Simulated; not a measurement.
# V_Mg (0) in a 60-atom cell of Li6MgBr8 (Fm-3m), part 2 of 2

Aim: the structure, spin and electronic states of V_Mg in Li6MgBr8 (Fm-3m) with charge 0. The model is a cell of 60 host atoms with 1 Mg taken out.

Plane-wave PAW DFT, PBEsol; relaxation and single points of a defect supercell.

So far: The starting structure; Geometry, PBEsol.

**3. Single point**

Level of this step: plane-wave PAW DFT, PBEsol; single point of a neutral defect supercell on the structure relaxed with PBEsol.

The relaxed structure is kept and the sampling changed to a 2×2×2 shifted mesh. This run also reports how far each state near the gap is spread, and the spin density at the nuclei.

The sampling is now a 2×2×2 shifted mesh.

File q0_M2.point/input.yaml:

```yaml
crystal:
  checkpoint: "../q0_M2.relax.run"
  host: checkpoint
basis:
  ecutwfc: 420
  xc_grid: 2
hamiltonian:
  xc: pbesol
kpoints:
  mp_grid: { grid: [2, 2, 2], shift: [0.5, 0.5, 0.5] }
magnetization:
  spin_polarized: true
  initial_magnetization: 2
  spin_locking: { lock_magnetization: hard }
scf:
  occupations: { method: fermi_dirac, width: 0.01 }
  max_iter: 60
output:
  forces: true
  eigenvalues: true
  charged_corrections:
    epsilon: 3.52
    static_epsilon: 11.03
    defect_position: [0.5, 0.0, 0.5]
  eigenstates: { localisation: true }
  populations: true
  efg: {}
  band_densities: [{ bands: [v1, v1] }, { bands: [c1, c1] }]
  write_density: true
  write_potential: true
  volumetric_format: npy
  elf: true
checkpoint:
  read: "../q0_M2.relax.run"
  write: "../q0_M2.point.run"
  compress: false
  write_wavefunctions: false
  write_every: 100000
```

The run is started by

```
$ dft run input.yaml --threads 4 --pin off --max-ram 7536MiB --backend cpu --events-out ev --progress --plain --runs-dir out
```

Numbers of over 12 decimals in the logs are rounded to 6 here.

Log:

```text
[...]
crystal.checkpoint: the structure is that of <dir>, a `relax` run, at its step 4: its result, under pbesol at a charge of 0 e; 59 atoms read, 0 with a starting moment; crystal.structure_sha256 for this input is
[...]
Crystal: 59 atoms, lattice volume = 1276.281 Å³
Basis set: ecut = 420 eV, 24885 PW (Γ), exchange–correlation on 150×150×150 points (8 copies of the dense FFT grid, shifted against one another)
Bands: 223, of which v1, the nominal top of the filled ones, is band 163 counted from 1 (162 counted from 0)
Symmetry: 1 space group operations
[...]
k-points: 4 of 8 (time reversal used)
[...]
Stability of the state it starts from, as read at its close in the collinear treatment: not read negative (Ritz values of 1 − χ₀K, real part plus size of imaginary part, from 0.99 to 1.0, by its mixing steps under no symmetry); [...]
Starting moments: Σ|m| = 2 μB on 59 of 59 sites; this step starts from the density that it was given
[...]
iter 1 solved again at ethr=3.20e-6 eV; its pass at ethr=3.10e-3 eV (dr2=1.04e-2 eV) is discarded
[...]
SCF iter  14: F=-98261.464560 eV  HF=-98261.464560 eV  |F-HF|=1.41e-9  |Δ(HF+E_count)|=  2.04e-10  Δρ=2.24e-7 (↑2.95e-8 ↓2.24e-7)  dr2=1.92e-9  dr2_m=1.42e-10  M=2.000 μB ∫|m|=2.087 μB  ethr=3.06e-12  ⟨swp⟩=6.0  Hψ=7279  notcnv=0
SCF 1 converged in 14 iterations: F = -98261.464560 eV  dr2 = 1.92e-9
[...]
SCF converged after 14 iterations
[...]
Magnetization: 2.0000 μB (164.0000 up, 162.0000 down)
Absolute magnetization: 2.0670 μB (∫|ρ↑−ρ↓|, with the PAW one-centre terms)
[...]
Per-site moments (μB) at R_I (Å): [(-0.000621002, 1.093054), (-9.780811409752845e-5, 1.116334), (-0.000615417, 1.092382), [... 56 left out ...]
Free energy (F): -98261.464560 eV
[...]
Internal energy: -98261.454626 eV  (E = F + TS)
E sigma→0 (E₀):  -98261.459593 eV
Entropy (-TS):   -0.009934 eV (-0.168 meV/atom)
Fermi energy:    2.338749 (↑ 4.877200, ↓ 2.338749) eV
[...]
--- Forces (eV/Å), atoms counted from 1 ---
  atom   1  Li     0.00163305    -0.01552684     0.00048631
  atom   2  Li     0.00239371     0.00211667    -0.00529998
  [... 8 atoms left out ...]
  atom  11  Li     0.00839128     0.00188775    -0.00318532
  atom  12  Li     0.00306597    -0.00292249     0.00346912
  [... 2 atoms left out ...]
  atom  15  Li     0.00181647     0.00348404    -0.00348913
  [... 8 atoms left out ...]
  atom  24  Li     0.00076783    -0.00346433     0.00450800
  [... 13 atoms left out ...]
  atom  38  Br    -0.01427889    -0.00266942    -0.01176916
  [... 1 atom left out ...]
  atom  40  Br     0.00119294     0.01236260     0.00841476
  [... 5 atoms left out ...]
  atom  46  Br    -0.00235839    -0.01236659    -0.00970585
  [... 3 atoms left out ...]
  atom  50  Br     0.00806512     0.01004708     0.00226124
  [... 3 atoms left out ...]
  atom  54  Br    -0.01134113    -0.00813377    -0.00213865
  [... 4 atoms left out ...]
  atom  59  Br     0.01102330     0.00147589     0.00701108
  max |Σ_I F_I| component: 1.23e-5 eV/Å
--- PAW observables at the nuclei: V_zz in 10²¹ V/m², potentials from the cell's mean, atoms counted from 1 ---
  [... 20 lines on atoms farther from the defect left out ...]
  atom  11  Li V_zz =    +0.007723   η = 0.6129   by run symmetry: allowed
            electrostatic potential = -165.727342 V   contact ρ = 92.811913 e/Å³   contact ρ_s (e/Å³): all electrons -0.003115, valence -0.003066
  atom  12  Li V_zz =    +0.007835   η = 0.6259   by run symmetry: allowed
[...]
atom  15  Li V_zz =    +0.007778   η = 0.6066   by run symmetry: allowed
[...]
atom  24  Li V_zz =    +0.007654   η = 0.6004   by run symmetry: allowed
[...]
atom  38  Br V_zz =   +11.551006   η = 0.0092   by run symmetry: allowed
[...]
atom  40  Br V_zz =   +11.646323   η = 0.0159   by run symmetry: allowed
[...]
atom  46  Br V_zz =   +11.529622   η = 0.0092   by run symmetry: allowed
[...]
atom  50  Br V_zz =   +11.683018   η = 0.0197   by run symmetry: allowed
[...]
atom  54  Br V_zz =   +11.522338   η = 0.0126   by run symmetry: allowed
[...]
atom  59  Br V_zz =   +11.670976   η = 0.0146   by run symmetry: allowed
[...]
--- Band table (eV; the first three rows and the last of 8) ---
[...]
[... further k-points left out ...]
--- Löwdin populations: 59 sites ---
  site symbol       q [e]    m [muB]
     0     Li      2.3934    -0.0013
     1     Li      2.3975    -0.0003
  [... 8 atoms left out ...]
    10     Li      2.3924    -0.0013
    11     Li      2.3926    -0.0013
  [... 2 atoms left out ...]
    14     Li      2.3925    -0.0013
  [... 8 atoms left out ...]
    23     Li      2.3925    -0.0013
  [... 13 atoms left out ...]
    37     Br      7.4114     0.2465
  [... 1 atom left out ...]
    39     Br      7.4108     0.2474
  [... 5 atoms left out ...]
    45     Br      7.4116     0.2462
  [... 3 atoms left out ...]
    49     Br      7.4106     0.2477
  [... 3 atoms left out ...]
    53     Br      7.4116     0.2462
  [... 4 atoms left out ...]
    58     Br      7.4106     0.2476
  spilling = 0.006961 (of n_electrons = 326.000000)
--- Band densities, each state counted as filled ---
  window                                       electrons  max residual (eV)  cut levels
  bands: [v1, v1]                    1.000000 + 1.000000             9.8e-8           5
  bands: [c1, c1]                    1.000000 + 1.000000             9.8e-8           5
```

It took 2.4 min on 4 threads of Intel Xeon 6975P-C (Granite Rapids), shared host; peak memory 5.4 GiB.

The column dr2 measures how far the density is from self-consistency, as an energy; F and HF (Harris–Foulkes) agree once it is small.

Under PBEsol at a 2×2×2 shifted mesh the largest force component on this structure is 0.02 eV/Å.

From eigenstates.tsv, first k-point; energies on the run's zero. The participation number counts the atoms that a state is spread over, of 59; bands count from 0.

| spin | band | energy (eV) | occupation | participation | largest share on | share |
| --- | --- | --- | --- | --- | --- | --- |
| down | 156 | 2.029 | 1.00 | 25.4 | Br30 | 0.08 |
| down | 157 | 2.029 | 1.00 | 25.4 | Br30 | 0.08 |
| down | 158 | 2.075 | 1.00 | 32.1 | Br35 | 0.04 |
| down | 159 | 2.124 | 1.00 | 10.9 | Br38 | 0.12 |
| down | 160 | 2.314 | 0.92 | 14.4 | Br38 | 0.12 |
| down | 161 | 2.314 | 0.92 | 14.5 | Br46 | 0.14 |
| down | 162 | 2.366 | 0.06 | 8.5 | Br50 | 0.17 |
| down | 163 | 2.366 | 0.06 | 8.5 | Br59 | 0.22 |
| down | 164 | 7.580 | 0.00 | 31.7 | Mg27 | 0.08 |
| down | 165 | 7.998 | 0.00 | 56.4 | Li14 | 0.02 |
| down | 166 | 8.103 | 0.00 | 43.5 | Mg27 | 0.06 |
| up | 158 | 1.959 | 1.00 | 30.9 | Br50 | 0.05 |
| up | 159 | 2.046 | 1.00 | 31.5 | Br35 | 0.05 |
| up | 160 | 2.125 | 1.00 | 18.0 | Br59 | 0.11 |
| up | 161 | 2.125 | 1.00 | 18.0 | Br54 | 0.13 |
| up | 162 | 2.181 | 1.00 | 30.4 | Br54 | 0.07 |
| up | 163 | 2.181 | 1.00 | 30.4 | Br38 | 0.07 |
| up | 164 | 7.567 | 0.00 | 31.7 | Mg27 | 0.08 |
| up | 165 | 7.991 | 0.00 | 56.5 | Li14 | 0.02 |
| up | 166 | 8.094 | 0.00 | 43.7 | Mg27 | 0.06 |
| up | 167 | 8.367 | 0.00 | 10.3 | Mg27 | 0.23 |
| up | 168 | 8.367 | 0.00 | 10.3 | Mg25 | 0.26 |

Löwdin populations of the atoms near the centre, and their excess over far atoms of the same element, which can also hold differences between inequivalent host sites (the log counts sites from 0):

| atom | distance from the centre (Å) | electrons | excess |
| --- | --- | --- | --- |
| Br59 | 2.68 | 7.411 | -0.132 |
| Br40 | 2.69 | 7.411 | -0.131 |
| Br50 | 2.69 | 7.411 | -0.132 |
| Br46 | 2.70 | 7.412 | -0.131 |
| Br54 | 2.70 | 7.412 | -0.131 |
| Br38 | 2.70 | 7.411 | -0.131 |
| Li12 | 3.74 | 2.393 | -0.005 |
| Li24 | 3.74 | 2.392 | -0.005 |

The largest moments in the atoms' spheres: Br50 0.18, Br40 0.18, Br59 0.18, Br38 0.18, Br46 0.18, Br54 0.18 μB.

Contact couplings A = (2/3) μ0 ge μB gN μN ρs / (2S h), for each element's most abundant magnetic isotope:

| atom | isotope | distance from the centre (Å) | contact spin density (e/Å³) | A (MHz) |
| --- | --- | --- | --- | --- |
| Br48 | 79Br | 6.08 | 0.0204 | 1.7 |
| Br39 | 79Br | 6.08 | 0.0203 | 1.7 |
| Br43 | 79Br | 6.08 | 0.0203 | 1.7 |
| Br51 | 79Br | 6.08 | 0.0203 | 1.7 |
| Br44 | 79Br | 6.08 | 0.0202 | 1.7 |
| Br42 | 79Br | 6.08 | 0.0201 | 1.7 |
| Br56 | 79Br | 6.08 | 0.0201 | 1.7 |
| Br37 | 79Br | 6.08 | 0.0201 | 1.7 |
| Br45 | 79Br | 6.08 | 0.0201 | 1.7 |
| Br58 | 79Br | 6.08 | 0.0201 | 1.7 |

Spin density in the ac plane at fractional y = 0.000, through the centre, with atoms of Li and Mg and Br within 0.45 Å of it.

Ten even steps from '0' (0.00 e/Å³) to '9' (0.11 e/Å³), each cell a mean:
```
000000000000000000000000000000
000000010000000000000001000000
000000000000001100000000000000
000000000000024531000000000000
000000000000037962000000000000
001000000000001110000000000010
000000000000024531000000000000
000000000000037962000000000000
000000000000012320000000000000
000000000000000000000000000000
000013401431000000014401421000
000037803961000000038803951000
000026603851000000026603741000
000012201210000000012201210000
000000000000001100000000000000
000000000000024531000000000000
000000000000138962000000000000
000000000000000000000000000010
000000000000024631000000000010
000000000000037852000000000000
000000000000012220000000000000
000000000000000000000000000000
000000010000000000000011000000
000000000000000000000000000000
```
Columns run along a (10.8 Å), rows up along c (10.8 Å). Atoms in or near the plane, at fractional coordinates: Li at (0.26, 0.26), Li at (0.75, 0.75), Li at (0.26, 0.74), Li at (0.74, 0.26), Mg at (0.00, 0.00), Br at (0.25, 0.50), Br at (0.75, 0.00), Br at (0.25, 0.00), Br at (0.75, 0.50), Br at (0.00, 0.75), Br at (0.50, 0.25), Br at (0.00, 0.25), Br at (0.50, 0.75).

Electrostatic potential energy in the ac plane at fractional y = 0.000, through the centre, with atoms of Li and Mg and Br within 0.45 Å of it. With pseudopotentials it is smooth inside the atoms' cores, unlike the true potential.

Values in eV, 13 rows by 16 columns, each cell a mean:
```
-32  -2   1 -38 -44  -2   8   9   9   9   5 -31 -47  -7   2 -22
  1   5   7   4   4   7   8   7   6   8   8   5   4   6   6   2
-49  -6   5  -3 -10   3   3 -33 -44  -4   5  -6  -8   4   2 -38
-57  -9   5 -11 -23   0   1 -49 -61 -10   4 -15 -19   3   1 -45
  2   7   7   4   3   6   7   2   0   7   7   4   4   7   8   4
  9   9   6 -18 -28   1   9   9   9   9   5 -21 -28   1   9   9
  9   9   1 -54 -67 -14   8   9   9   9   0 -57 -66 -11   8   9
  9   9   7  -7 -13   4   9   9   9   9   7  -7 -11   5   9   9
 -8   5   7   3   0   6   6  -7 -12   5   6   1   1   6   7  -3
-66 -12   4 -14 -26   0   0 -57 -67 -11   3 -19 -22   2  -1 -55
-32  -1   6   1  -3   5   5 -19 -26   2   6  -1  -1   5   4 -23
  0   5   6   1   0   7   9   8   8   9   8   2  -1   5   6   1
-47  -5  -2 -51 -57  -6   8   9   9   9   3 -45 -61 -13   1 -33
```
Columns run along a (10.8 Å; values clipped at the 3rd and 97th percentile), rows up along c (10.8 Å). Atoms in or near the plane, at fractional coordinates: Li at (0.26, 0.26), Li at (0.75, 0.75), Li at (0.26, 0.74), Li at (0.74, 0.26), Mg at (0.00, 0.00), Br at (0.25, 0.50), Br at (0.75, 0.00), Br at (0.25, 0.00), Br at (0.75, 0.50), Br at (0.00, 0.75), Br at (0.50, 0.25), Br at (0.00, 0.25), Br at (0.50, 0.75).

ELF in the ac plane at fractional y = 0.000, through the centre, with atoms of Li and Mg and Br within 0.45 Å of it. It is the smooth field of the valence electrons, not physical close to the nuclei.

Ten even steps from '0' (0.03 × 1e-1) to '9' (9.82 × 1e-1), each cell a mean:
```
330488413886100000378622787113
100258888873000100147888874101
542114787630035542014787631135
887311222101578886310122101578
478730022015886578730121015786
038850499316871038840698117870
268840398216882148840598016883
888520010003788888620010003688
764102454310257764102455310257
210036888751012320036888751002
000268866885100000268756885100
001478400686200000478300786200
000478512786200000478513886200
000158888873000000158888873000
431014787630135542014777630024
886300222101578886310122101478
688730143015886578730253015887
048850599317871038840799117871
148740276116883258840475016872
788520000003788888520000003788
875202455310357764102455311368
221136888751012320026888752112
310378757874000000268866886102
231488201786100000478500687123
```
Columns run along a (10.8 Å), rows up along c (10.8 Å). Atoms in or near the plane, at fractional coordinates: Li at (0.26, 0.26), Li at (0.75, 0.75), Li at (0.26, 0.74), Li at (0.74, 0.26), Mg at (0.00, 0.00), Br at (0.25, 0.50), Br at (0.75, 0.00), Br at (0.25, 0.00), Br at (0.75, 0.50), Br at (0.00, 0.75), Br at (0.50, 0.25), Br at (0.00, 0.25), Br at (0.50, 0.75).

**4. Outcome**

| Item | Value |
| --- | --- |
| charge | 0 |
| total moment | 2.00 μB, locked in the input |
| energy gained in the first finished relaxation of this state as set up | 0.24 eV, from the randomly displaced start |
| largest displacement from the ideal sites | 0.10 Å |
| atoms nearest to the centre | Br 2.68, Br 2.69, Br 2.69, Br 2.70, Br 2.70, Br 2.70 Å |
| states at the filling edge | filled in part |
| largest moment in an atom's sphere | 0.18 μB on Br50; 5 others come within a tenth of that |

At charge 0 the cell relaxes by 0.24 eV from its start (a figure that depends in part on that start) in its first finished relaxation; after the last one (PBEsol) atoms stand up to 0.10 Å from the ideal sites. place-levels (PBEsol) holds charge 0 at 2 μB (lowest) and 0 μB (0.09 eV over the lowest), and puts (+1/0) at 0.01 eV and (0/−1) at 0.38 eV above the valence top, with a gap of 4.68 eV. The energy fell by 0.235 eV from the randomly displaced start; against the sites as typed, Li11 ends farthest off, by 0.10 Å, once the mean shift is taken out. Under PBEsol at a 2×2×2 shifted mesh, some levels at the filling edge are filled in part, under a smearing of 0.01 eV. Limits: PBEsol makes the gap too small and tends to spread out bound carriers.

[Logs are printed without paths, hosts, clocks, repeated set-up lines and the standing remarks that a program may print on its own settings, such as how far it seeks lower states.]

[Hosts, paths, dates, database ids (printed as entryN), source tags and the programs' standing remarks are cut or masked in the printed files.]

[A defect's name tells the site on which it was built; relaxed atoms can leave that site.]

[For some hosts the program warned that the k-mesh of the response run may be too coarse for force constants and the static dielectric constant; such warnings are not shown here.]
